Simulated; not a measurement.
Planning a run of the program on CsSnBr3 (Pm-3m). The input:

```yaml
crystal:
  lattice:
    - [5.9056425523, 0.0, 0.0]
    - [0.0, 5.9056425523, 0.0]
    - [0.0, 0.0, 5.9056425523]
  atoms:
    - { symbol: Cs, position: [0.0, 0.0, 0.0] }
    - { symbol: Sn, position: [0.5, 0.5, 0.5] }
    - { symbol: Br, position: [0.5, 0.0, 0.5] }
    - { symbol: Br, position: [0.5, 0.5, 0.0] }
    - { symbol: Br, position: [0.0, 0.5, 0.5] }
kpoints:
  mp_grid: { grid: [4, 4, 4] }
  band_path:
    path: [[0.0, 0.0, 0.0], [0.0, 0.5, 0.0], [0.5, 0.5, 0.0], [0.5, 0.5, 0.5]]
    npoints: 1
hamiltonian:
  xc: hse06
scf:
  occupations: { method: fixed }
  n_extra_bands: 5
output:
  eigenvalues: true
```

```sh
dft run input.yaml --threads 3 --pin off --max-ram 92160MiB --backend cuda --events-out ev --progress --plain --runs-dir out --devices 1 --max-vram 13GiB
```

**Question.** How long will it take on 1 × NVIDIA H100 80GB HBM3 (shared by 6 runs) with 3 threads of AMD EPYC 7R13 (Zen 3), shared host, and how much memory?

It took 32 s; on shared hardware allow 16 s to 63 s. Peak host memory was 1.3 GiB. The sizes that set the cost: 3959 plane waves a state, 10 irreducible k points and 11 SCF cycles.

Exact exchange couples every pair of k points and filled bands, so it costs far more than a semilocal run.

[Paths, hosts, dates, memory and timing lines, banners, echoed tables and standing remarks are left out of the program output.]

[Logs are printed without paths, hosts, clocks, repeated set-up lines and the standing remarks that a program may print on its own settings, such as how far it seeks lower states.]

[Runs of the session that timed out or met a known fault of the program may be left out.]

[Cells called generated may have been cut or substituted from an entry of the Crystallography Open Database or the Materials Project.]

[Hosts, paths, dates, database ids (printed as entryN), source tags and the programs' standing remarks are cut or masked in the printed files.]
